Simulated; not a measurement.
# HgSe (F-43m): a volume series of phonon spectra, part 2 of 4

Wanted: mode Grüneisen parameters of HgSe and a free-energy fit over volumes.

DFT LDA, scalar-relativistic, plane waves, PAW.

So far. Step 2 (Probe on a coarse mesh): The start is under -0.36 GPa at this level and looks like a metal on this mesh. Step 4 (Tight relaxation): The residual pressure is -0.0046 GPa, small enough for phonons.

### 5. Lattice dynamics at this volume, V/V0 1

The same q-mesh and k-mesh are kept at every volume, so that much of their error can cancel in the differences.

File input.yaml:

```yaml
crystal:
  lattice:
    - [0.0, 3.0315508932, 3.0315508932]
    - [3.0315508932, 0.0, 3.0315508932]
    - [3.0315508932, 3.0315508932, 0.0]
  atoms:
    - { symbol: Hg, position: [0.0, 0.0, 0.0] }
    - { symbol: Se, position: [0.25, 0.25, 0.25] }
kpoints:
  mp_grid: { grid: [12, 12, 12] }
hamiltonian:
  xc: lda
scf:
  occupations: { method: methfessel_paxton, width: 0.2 }
output:
  eigenvalues: true
phonons:
  method: dfpt
  qmesh: [4, 4, 4]
  temperatures: { t_max: 1000, t_step: 50 }
  qpath:
    path:
      - [[0.0, 0.0, 0.0], [-0.5, -0.5, 0.0], [-0.375, -0.375, 0.25]]
      - [[-0.375, 0.0, 0.375], [0.0, 0.0, 0.0], [0.0, 0.0, 0.5], [-0.5, -0.25, 0.25], [-0.5, -0.5, 0.0]]
    npoints: 10
```

Command:

```bash
> dft run input.yaml --threads 4 --pin off --max-ram 8192MiB --backend cpu --events-out ev --progress --plain --runs-dir out
```

Numbers of over 12 decimals in the logs are rounded to 6 here.

Output:

```text
Warning: phonons: the dynamical matrix that this run interpolates holds no multipole term above the dipole-dipole one, and a site of this crystal is no centre of inversion, so its interpolated transverse optical and acoustic branches and sound speeds can stay off near Gamma, and the density of states and the thermodynamics with them. What a run solves at a wave vector of phonons.qpoints, Gamma apart, where the deck admits one, is free of this, and under fd what a larger phonons.supercell samples
[...]
Crystal: 2 atoms, lattice volume = 55.722 Å³
Basis set: ecut = 420 eV, 1067 PW (Γ), exchange–correlation on 60×60×60 points (8 copies of the dense FFT grid, shifted against one another)
Bands: 22, of which v1, the nominal top of the filled ones, is band 18 counted from 1 (17 counted from 0)
Symmetry: 24 space group operations
k-points: 72 of 1728 (time reversal used)
[...]
SCF iter   1: F=—  HF=-18906.061933 eV  |F-HF|=—  |Δ(HF+E_count)|=         —  Δρ=4.99e-3  dr2=1.20e-2  ethr=1.77e-3  ⟨swp⟩=5.0  Hψ=6613  notcnv=0
[...]
SCF iter   8: F=-18906.059217 eV  HF=-18906.059217 eV  |F-HF|=1.09e-11  |Δ(HF+E_count)|=  6.55e-11  S|Δr|=    0.00e0  Δρ=7.94e-8  dr2=1.71e-12  ethr=1.00e-12  ⟨swp⟩=5.9  Hψ=7398  notcnv=0
SCF 1 converged in 8 iterations: F = -18906.059217 eV  dr2 = 1.71e-12
[...]
SCF iter   1: F=—  HF=-18906.059222 eV  |F-HF|=—  |Δ(HF+E_count)|=         —  Δρ=3.10e-7  dr2=5.06e-11  ethr=8.99e-8  ⟨swp⟩=3.0  Hψ=10692  notcnv=0
eigensolver tolerance schedule: the retry pair's looser diagonalisation over-reported the residual by 638929.23 of it (diagonalisation noise at an unbounded share of the residual, at the tolerance the schedule requests for it); recorded, not acted on — ethr = c·dr2/N_el stays at c = 1.0e-1
[...]
SCF iter   2: F=—  HF=-18906.059217 eV  |F-HF|=—  |Δ(HF+E_count)|=   5.14e-6  S|Δr|=    0.00e0  Δρ=2.21e-7  dr2=3.41e-11  ethr=1.00e-12  ⟨swp⟩=3.6  Hψ=4163  notcnv=0
SCF iter   3: F=-18906.059217 eV  HF=-18906.059217 eV  |F-HF|=7.28e-12  |Δ(HF+E_count)|=  7.28e-12  S|Δr|=    0.00e0  Δρ=1.22e-7  dr2=8.44e-12  ethr=1.00e-12  ⟨swp⟩=1.7  Hψ=3757  notcnv=0
SCF 2 converged in 3 iterations: F = -18906.059217 eV  dr2 = 8.44e-12
k-points: 280 of 1728 (irreducible under 4 space group operations, time reversal used)
[...]
SCF iter   3: F=-18906.059454 eV  HF=-18906.059454 eV  |F-HF|=2.91e-11  |Δ(HF+E_count)|=  7.28e-12  Δρ=2.39e-7  dr2=3.80e-11  ethr=1.00e-12  ⟨swp⟩=4.7  Hψ=18163  notcnv=0
WARN: a fill by count may have filled part of one level: at k-index 0 the highest filled band, 8.688663 eV, and the lowest empty band, 8.688663 eV, stand 7.105e-15 eV apart, within the solve's uncertainty, 1.000e-5 eV. If they are one level, whatever splits it, however little, can move the result. A smearing (`scf.occupations.method` with a `width`) well over the split that the run's distortions make, where the deck  [...]
SCF 3 converged in 3 iterations: F = -18906.059454 eV  dr2 = 3.80e-11
NSCF: frozen V_eff on 90 k-points
phonons: the run's symmetry doesn't show that the Born effective charges vanish, and it interpolates frequencies without the dipole-dipole term. In a polar insulator or semiconductor they then lack LO-TO splitting, and the branches near Gamma, sound speeds, density of states, thermodynamics and thermal conductivity can be off. Where the input admits it, phonons.dielectric: true or phonons.non_analytic_term supplies t [...]
[...]
DFPT response loops at q = (0, 0, 0) (fractional): preconditioner auto → none (partly filled bands, converged f_vac=0.180); β = 0.50; Broyden in place of MSR1
[...]
SCF converged after 8 iterations
[...]
Free energy (F): -18906.059217 eV
[...]
Internal energy: -18906.059905 eV  (E = F + TS)
E sigma→0 (E₀):  -18906.059389 eV
Entropy (-TS):   0.000688 eV (0.344 meV/atom)
Fermi energy:    8.737945 eV
[...]
--- Band table (eV; the first three rows and the last of 72) ---
  k-point 0: bands = [... 14 lower, 2.2243, 7.5423, 8.6887, 8.6887, 8.6887, 14.0732, 14.0732, 14.0732]
  k-point 1: bands = [... 14 lower, 2.2228, 7.1078, 8.6125, 8.6125, 8.9910, 13.8359, 14.1779, 14.1779]
  k-point 2: bands = [... 14 lower, 2.2212, 6.2780, 8.4138, 8.4138, 9.3982, 13.6313, 14.4314, 14.4314]
  k-point 71: bands = [... 14 lower, 2.8514, 3.2727, 5.8490, 6.1996, 12.2555, 13.6619, 14.6143, 15.9441]
--- Phonons (Γ-DFPT): 2 representative perturbations + reference (Σ response iterations 6) ---
  ASR residual: 2.961e-5 → 0.000e0 eV/Å²; symmetrization residual: 6.516e-6 eV/Å²
  ASR residual per site (eV/Å²): 2.96e-5 9.06e-6
  Γ frequencies (cm⁻¹): 0.00 0.00 0.00 132.11 132.11 132.11
--- Phonons (arbitrary-q DFPT): 8 irreducible q on the 4×4×4 mesh ---
  q = [0.0000, 0.0000, 0.0000] (star 1, of the zone-centre solve; hermiticity 3.58e-6, symmetrization 5.04e-12): -0.00 -0.00 0.00 132.11 132.11 132.11
  q = [0.0000, 0.0000, 0.2500] (star 8, 2 solved perturbations on 936 of 1728 k-point pairs; hermiticity 2.20e-6, symmetrization 2.22e-12): 19.67 19.67 67.30 145.82 145.82 173.84
[...]
q = [0.0000, 0.2500, 0.2500] (star 6, 4 solved perturbations in 1608 linear systems a pass and spin channel, the states on 510 of 1728 k-point pairs; hermiticity 2.04e-6, symmetrization 6.14e-13): 25.15 25.15 70.53 157.65 157.65 170.74
[...]
sum rule: each row above includes the acoustic sum rule's correction from the zone centre's row sums; it moved no ω² by more than (0.20 cm⁻¹)²
  mesh force constants: q→R imaginary residual 1.91e-18; ASR residual 2.961e-5 → 0.000e0 eV/Å²; symmetrization residual 5.329e-15 eV/Å²
  interpolated dispersion: 62 rows × 6 modes
  density of states and harmonic sums: on the 20×20×20 q-mesh, interpolated from the force constants of a 4×4×4 supercell (no non-analytic term)
  largest difference from the sums on the solved wave vectors: F 1.34e-2 eV, S 1.74e-5 and C_V 4.01e-6 eV/K
  zero-point energy: 0.039467 eV/cell   skipped modes (ω ≤ 0): 3   left out of the sums: 6.25e-5 of the cell's modes: C_V's classical limit lies that fraction below 3 k_B per atom; for a crystal, a wire or a layer, F and S can be off by more, and a phonons.interpolated_qmesh denser along its periods is the remedy for the sampling
```

It took 7.6 min on 4 threads of Arm Neoverse V1, shared host; peak memory 4.2 GiB.

This step gave:

- Γ frequencies: 0, 0, 0, 132.1, 132.1, 132.1 cm⁻¹ (negative: imaginary)
- lowest frequency on the path: 0 cm⁻¹
- zero-point energy: 0.03947 eV/cell
- point group: -43m
- highest frequency: 186.1 cm⁻¹
- Debye temperature from the second moment: 231 K

No LO-TO term. Phonon branches along the path, in cm⁻¹:

| point | branch 1 | branch 2 | branch 3 | branch 4 | branch 5 | branch 6 |
| --- | --- | --- | --- | --- | --- | --- |
| Γ | 0 | 0 | 0 | 132 | 132 | 132 |
| halfway | 25 | 25 | 70 | 158 | 158 | 171 |
| X | 19 | 19 | 99 | 173 | 174 | 174 |
| halfway | 20 | 24 | 98 | 170 | 173 | 180 |
| U | 24 | 25 | 94 | 169 | 170 | 185 |
| jump to K | 24 | 25 | 94 | 169 | 170 | 185 |
| halfway | 18 | 36 | 72 | 149 | 160 | 175 |
| Γ | 0 | 0 | 0 | 132 | 132 | 132 |
| halfway | 20 | 20 | 67 | 146 | 146 | 174 |
| L | 22 | 22 | 88 | 155 | 155 | 183 |
| halfway | 24 | 30 | 88 | 163 | 166 | 184 |
| W | 25 | 33 | 93 | 166 | 177 | 184 |
| halfway | 23 | 27 | 96 | 168 | 176 | 181 |
| X | 19 | 19 | 99 | 173 | 174 | 174 |

The phonon branches as a text plot (rows in cm⁻¹):

```
    182 |              *********             ******************
    174 |      **********       *           *           *********
    167 |    ** **     ********* *         *         **********
    159 |      *            *** * **              *****
    151 |   ***                ***        *  *****
    143 |  **                    ****    * **
    136 |***                        *******
    128 |
    120 |
    112 |
    105 |
     97 |         *********                                 *****
     89 |        *         **                  *************
     81 |       *            ***              *
     74 |      *                *            *
     66 |                        *          *
     58 |    **                            *
     50 |                         **
     43 |   *                             *
     35 |  *                 *****  *                   ****
     27 |    *****     ********   **     *         ************
     19 | * *     ********     **   **  *  **********         ***
     12 |  *                     *** *   **
      4 |**                         *****
         Γ           X  U|K            Γ         L        W     X
```

Tetrahedra on 20 20 20, mean over bins of 2 cm⁻¹. The phonon density of states by wavenumber; read off at these points:

| wavenumber (cm⁻¹) | phonon density of states (1/cm⁻¹/cell) |
| --- | --- |
| 1.0 | 3.0e-5 |
| 7.0 | 0.00178 |
| 13.0 | 0.00719 |
| 21.0 | 0.0668 |
| 23.0 | 0.299 |
| 27.0 | 0.0727 |
| 31.0 | 0.134 |
| 33.0 | 0.0793 |
| 39.0 | 0.00117 |
| 45.0 | 0.00169 |
| 53.0 | 0.00282 |
| 59.0 | 0.00415 |
| 65.0 | 0.00608 |
| 71.0 | 0.00926 |
| 77.0 | 0.0152 |
| 85.0 | 0.0420 |
| 87.0 | 0.0777 |
| 91.0 | 0.0554 |
| 97.0 | 0.0122 |
| 103.0 | 0 |
| 111.0 | 0 |
| 117.0 | 0 |
| 123.0 | 0 |
| 129.0 | 0 |
| 135.0 | 0.00427 |
| 143.0 | 0.0135 |
| 149.0 | 0.0256 |
| 155.0 | 0.0613 |
| 161.0 | 0.0804 |
| 167.0 | 0.136 |
| 175.0 | 0.0494 |
| 181.0 | 0.0711 |
| 183.0 | 0.144 |
| 187.0 | 8.8e-4 |

Harmonic. Thermo, by row:

| T (K) | F_vib (meV/atom) | S (J/mol-atom/K) | C_V (J/mol-atom/K) |
| --- | --- | --- | --- |
| 0 | 19.73 | 0 | 0 |
| 50 | 16.57 | 13.28 | 12.99 |
| 100 | 6.59 | 24.71 | 19.76 |
| 150 | -8.54 | 33.28 | 22.31 |
| 200 | -27.57 | 39.87 | 23.38 |
| 250 | -49.64 | 45.15 | 23.92 |
| 300 | -74.21 | 49.54 | 24.22 |
| 350 | -100.9 | 53.29 | 24.41 |
| 400 | -129.4 | 56.56 | 24.53 |
| 450 | -159.4 | 59.45 | 24.62 |
| 500 | -190.9 | 62.05 | 24.68 |
| 550 | -223.7 | 64.41 | 24.72 |
| 600 | -257.6 | 66.56 | 24.76 |
| 650 | -292.6 | 68.54 | 24.79 |
| 700 | -328.6 | 70.38 | 24.81 |
| 750 | -365.6 | 72.09 | 24.82 |
| 800 | -403.4 | 73.69 | 24.84 |
| 850 | -441.9 | 75.2 | 24.85 |
| 900 | -481.3 | 76.62 | 24.86 |
| 950 | -521.3 | 77.96 | 24.87 |
| 1000 | -562.1 | 79.24 | 24.88 |

The modes has structure finer than the step of the table below, so its rows give means over 5 cm⁻¹, whole bins alone (the curve runs from -10 to 202 cm⁻¹). Peaks (cm⁻¹: height): Hg 23.3: 0.154, 88.4: 0.0597; Se 23.3: 0.03, 166.9: 0.107, 182.9: 0.0922.

Phonopy on the run's constants, 17x17x17 mesh, Gaussian sigma 2.0 cm⁻¹. Modes against wavenumber; means over each step; values in 1/cm⁻¹/cell:

| wavenumber (cm⁻¹) | Hg | Se |
| --- | --- | --- |
| -5 | 1.1e-5 | 3.8e-6 |
| 0 | 1.5e-4 | 5.8e-5 |
| 5 | 9.7e-4 | 3.6e-4 |
| 10 | 0.00331 | 0.00114 |
| 15 | 0.00995 | 0.00291 |
| 20 | 0.0685 | 0.0145 |
| 25 | 0.131 | 0.0250 |
| 30 | 0.0898 | 0.0162 |
| 35 | 0.0317 | 0.00572 |
| 40 | 0.00187 | 4.4e-4 |
| 45 | 0.00150 | 4.3e-4 |
| 50 | 0.00164 | 4.4e-4 |
| 55 | 0.00285 | 7.2e-4 |
| 60 | 0.00345 | 7.8e-4 |
| 65 | 0.00511 | 0.00105 |
| 70 | 0.00744 | 0.00132 |
| 75 | 0.0114 | 0.00167 |
| 80 | 0.0198 | 0.00218 |
| 85 | 0.0433 | 0.00296 |
| 90 | 0.0543 | 0.00211 |
| 95 | 0.0270 | 4.6e-4 |
| 100 | 0.00436 | 3.5e-5 |
| 105 | 8.4e-5 | 0 |
| 110 | 0 | 0 |
| 115 | 0 | 0 |
| 120 | 0 | 0 |
| 125 | 1.0e-6 | 3.8e-6 |
| 130 | 1.6e-4 | 4.1e-4 |
| 135 | 0.00117 | 0.00327 |
| 140 | 0.00240 | 0.00739 |
| 145 | 0.00397 | 0.0136 |
| 150 | 0.00630 | 0.0244 |
| 155 | 0.0106 | 0.0460 |
| 160 | 0.0124 | 0.0660 |
| 165 | 0.0120 | 0.0976 |
| 170 | 0.00901 | 0.0784 |
| 175 | 0.00674 | 0.0480 |
| 180 | 0.00765 | 0.0647 |
| 185 | 0.00740 | 0.0646 |
| 190 | 6.4e-4 | 0.00524 |
| 195 | 1.0e-6 | 6.0e-6 |

No LO-TO term. The modes at Γ (shares of kinetic energy by element, %):

| mode | frequency (cm⁻¹) | symmetry | Hg % | Se % |
| --- | --- | --- | --- | --- |
| 1 | 0.0 | T2 | 72 | 28 |
| 2 | 0.0 | T2 | 72 | 28 |
| 3 | 0.0 | T2 | 72 | 28 |
| 4 | 132.1 | T2 | 28 | 72 |
| 5 | 132.1 | T2 | 28 | 72 |
| 6 | 132.1 | T2 | 28 | 72 |

Displacements in mode 5 (132.1 cm⁻¹), the largest set to 1:
```
Hg1  0.00  0.10 -0.39
Se2  0.00 -0.25  1.00
```

No mode is imaginary beyond numerical noise at the solved wavevectors.

### 6. Single point at a scaled cell, V/V0 1.015

Symmetry fixes every atom, so a single point at the scaled cell gives the energy and pressure of this member.

input.yaml, the sections that differ from step 5:

```yaml
crystal:
  lattice:
    - [0.0, 3.0466334842, 3.0466334842]
    - [3.0466334842, 0.0, 3.0466334842]
    - [3.0466334842, 3.0466334842, 0.0]
  atoms:
    - { symbol: Hg, position: [0.0, 0.0, 0.0] }
    - { symbol: Se, position: [0.25, 0.25, 0.25] }
output:
  forces: true
  stress: true
  eigenvalues: true
# kpoints, hamiltonian, scf: as in step 5
# phonons: removed
```

Output:

```text
[...]
Crystal: 2 atoms, lattice volume = 56.558 Å³
Basis set: ecut = 420 eV, 1067 PW (Γ)
Bands: 22, of which v1, the nominal top of the filled ones, is band 18 counted from 1 (17 counted from 0)
Symmetry: 24 space group operations
[...]
k-points: 72 of 1728 (time reversal used)
[...]
SCF iter   1: F=—  HF=-18906.059872 eV  |F-HF|=—  |Δ(HF+E_count)|=         —  Δρ=4.98e-3  dr2=1.24e-2  ethr=1.77e-3  ⟨swp⟩=5.0  Hψ=6597  notcnv=0
[...]
SCF iter   6: F=-18906.056999 eV  HF=-18906.056999 eV  |F-HF|=3.25e-9  |Δ(HF+E_count)|=   2.23e-8  S|Δr|=    0.00e0  Δρ=6.52e-6  dr2=1.30e-8  ethr=2.78e-10  ⟨swp⟩=5.1  Hψ=6797  notcnv=0
SCF 1 converged in 6 iterations: F = -18906.056999 eV  dr2 = 1.30e-8
[...]
SCF converged after 6 iterations
[...]
Free energy (F): -18906.056999 eV
[...]
Internal energy: -18906.057727 eV  (E = F + TS)
E sigma→0 (E₀):  -18906.057181 eV
Entropy (-TS):   0.000728 eV (0.364 meV/atom)
Fermi energy:    8.487558 eV
[...]
--- Stress (GPa, compression-positive) ---
       -0.835481      -0.000000      -0.000000
       -0.000000      -0.835481       0.000000
       -0.000000       0.000000      -0.835481
  P = ⅓ Tr σ = -0.8355 GPa (-8.355 kbar)
--- Band table (eV; the first three rows and the last of 72) ---
  k-point 0: bands = [... 14 lower, 2.0402, 7.2746, 8.4382, 8.4382, 8.4382, 13.8413, 13.8413, 13.8413]
  k-point 1: bands = [... 14 lower, 2.0388, 6.8514, 8.3643, 8.3643, 8.7345, 13.6023, 13.9437, 13.9437]
  k-point 2: bands = [... 14 lower, 2.0373, 6.0395, 8.1715, 8.1715, 9.1396, 13.3909, 14.1920, 14.1920]
  k-point 71: bands = [... 14 lower, 2.6415, 3.1081, 5.6807, 6.0080, 11.9596, 13.4199, 14.3504, 15.7065]
```

Run time: 1.8 s. Hardware: 4 threads; peak memory 0.41 GiB; 6.3 s of CPU time.

Numbers from this step:

- pressure: -0.8355 GPa
- volume per atom: 28.28 Å³

The run ends at a pressure of -0.84 GPa.

### 7. Phonons, V/V0 1.015

Phonons at this volume give one point of F(V, T); meshes stay fixed along the series.

input.yaml, the sections that differ from step 6:

```yaml
output:
  eigenvalues: true
phonons:
  method: dfpt
  qmesh: [4, 4, 4]
  temperatures: { t_max: 1000, t_step: 50 }
  qpath:
    path:
      - [[0.0, 0.0, 0.0], [-0.5, -0.5, 0.0], [-0.375, -0.375, 0.25]]
      - [[-0.375, 0.0, 0.375], [0.0, 0.0, 0.0], [0.0, 0.0, 0.5], [-0.5, -0.25, 0.25], [-0.5, -0.5, 0.0]]
    npoints: 10
# crystal, kpoints, hamiltonian, scf: as in step 6
```

Output:

```text
[...]
Crystal: 2 atoms, lattice volume = 56.558 Å³
Basis set: ecut = 420 eV, 1067 PW (Γ), exchange–correlation on 60×60×60 points (8 copies of the dense FFT grid, shifted against one another)
Bands: 22, of which v1, the nominal top of the filled ones, is band 18 counted from 1 (17 counted from 0)
Symmetry: 24 space group operations
k-points: 72 of 1728 (time reversal used)
[...]
k-point 71: bands = [... 14 lower, 2.6415, 3.1081, 5.6807, 6.0080, 11.9596, 13.4199, 14.3504, 15.7064]
[...]
ASR residual: 3.680e-5 → 0.000e0 eV/Å²; symmetrization residual: 6.849e-6 eV/Å²
  ASR residual per site (eV/Å²): 9.32e-6 3.68e-5
  Γ frequencies (cm⁻¹): 0.00 0.00 0.00 127.53 127.53 127.53
--- Phonons (arbitrary-q DFPT): 8 irreducible q on the 4×4×4 mesh ---
[...]
interpolated dispersion: 62 rows × 6 modes
[...]
[key lines of the parts left out:]
SCF converged after 8 iterations
Free energy (F): -18906.057000 eV
Fermi energy:    8.487548 eV
```

It took 7.7 min on 4 threads; peak memory 4.2 GiB; 30 min of CPU time.

No LO-TO term. The phonon branches at the labelled points (cm⁻¹):

| point | branch 1 | branch 2 | branch 3 | branch 4 | branch 5 | branch 6 |
| --- | --- | --- | --- | --- | --- | --- |
| Γ | 0 | 0 | 0 | 128 | 128 | 128 |
| halfway | 26 | 26 | 69 | 153 | 153 | 167 |
| X | 21 | 21 | 97 | 169 | 169 | 169 |
| halfway | 23 | 26 | 96 | 166 | 168 | 175 |
| U | 25 | 26 | 92 | 165 | 165 | 180 |
| jump to K | 25 | 26 | 92 | 165 | 165 | 180 |
| halfway | 19 | 36 | 70 | 144 | 156 | 171 |
| Γ | 0 | 0 | 0 | 128 | 128 | 128 |
| halfway | 20 | 20 | 66 | 141 | 141 | 170 |
| L | 23 | 23 | 87 | 150 | 150 | 179 |
| halfway | 25 | 30 | 87 | 158 | 161 | 180 |
| W | 27 | 34 | 91 | 162 | 172 | 179 |
| halfway | 25 | 29 | 94 | 164 | 171 | 176 |
| X | 21 | 21 | 97 | 169 | 169 | 169 |

The phonon branches as a text plot (rows in cm⁻¹):

```
    177 |              *********             ******************
    170 |      **********       *           *           *********
    162 |    **  *     ********* *         *          *********
    155 |      **           *** * **               ****
    147 |   ***                ***        *  ******
    140 |  **                    ****    * **
    132 | **                      ****  ***
    125 |*                            **
    117 |
    109 |
    102 |
     94 |         *********                               *******
     87 |        *         **                  ***********
     79 |       *            ***              *
     72 |      *                *            *
     64 |                        *          *
     57 |    **                            *
     49 |   *                     **
     42 |                                 *
     34 |  *                 *****  *    *            ********
     26 |    *******   ********   **          ******************
     19 | * *       ***        ***  **  *  ***                 **
     11 |  *                      ****   **
      4 |**                          ****
         Γ           X  U|K            Γ         L        W     X
```

No mode is imaginary beyond numerical noise at the solved wavevectors. The highest zone-centre mode (no LO–TO term) moved by -3.5 % for a volume change of +1.5 %.

### 8. A cell at another volume, V/V0 0.985

Symmetry fixes every atom, so a single point at the scaled cell gives the energy and pressure of this member.

The cell differs from the one that the last finished run ended in (a 4.309 → 4.266 Å, b 4.309 → 4.266 Å, c 4.309 → 4.266 Å).

input.yaml, the sections that differ from step 7:

```yaml
crystal:
  lattice:
    - [0.0, 3.016316712, 3.016316712]
    - [3.016316712, 0.0, 3.016316712]
    - [3.016316712, 3.016316712, 0.0]
  atoms:
    - { symbol: Hg, position: [0.0, 0.0, 0.0] }
    - { symbol: Se, position: [0.25, 0.25, 0.25] }
output:
  forces: true
  stress: true
  eigenvalues: true
# kpoints, hamiltonian, scf: as in step 7
# phonons: removed
```

Output:

```text
[...]
Crystal: 2 atoms, lattice volume = 54.886 Å³
Basis set: ecut = 420 eV, 1067 PW (Γ)
Bands: 22, of which v1, the nominal top of the filled ones, is band 18 counted from 1 (17 counted from 0)
Symmetry: 24 space group operations
[...]
k-points: 72 of 1728 (time reversal used)
[...]
--- Band table (eV; the first three rows and the last of 72) ---
  k-point 0: bands = [... 14 lower, 2.4134, 7.8186, 8.9474, 8.9474, 8.9474, 14.3120, 14.3120, 14.3120]
  k-point 1: bands = [... 14 lower, 2.4117, 7.3725, 8.8688, 8.8688, 9.2558, 14.0766, 14.4192, 14.4192]
  k-point 2: bands = [... 14 lower, 2.4101, 6.5243, 8.6639, 8.6639, 9.6649, 13.8792, 14.6780, 14.6780]
  k-point 71: bands = [... 14 lower, 3.0675, 3.4432, 6.0224, 6.3976, 12.5600, 13.9115, 14.8860, 16.1890]
[key lines of the parts left out:]
SCF converged after 6 iterations
Free energy (F): -18906.056906 eV
Fermi energy:    8.996452 eV
P = ⅓ Tr σ = 0.9044 GPa (9.044 kbar)
```

Wall time 1.9 s (4 threads); peak memory 0.41 GiB.

The run ends at a pressure of 0.90 GPa.

[end of part 2 of 4]

[Logs are printed without paths, hosts, clocks, repeated set-up lines and the standing remarks that a program may print on its own settings, such as how far it seeks lower states.]

[Hosts, paths, dates, database ids (printed as entryN), source tags and the programs' standing remarks are cut or masked in the printed files.]

[A step with changed settings may run another functional than the one named; its input shows which.]

[Of the runs on displaced cells, only some may be shown.]
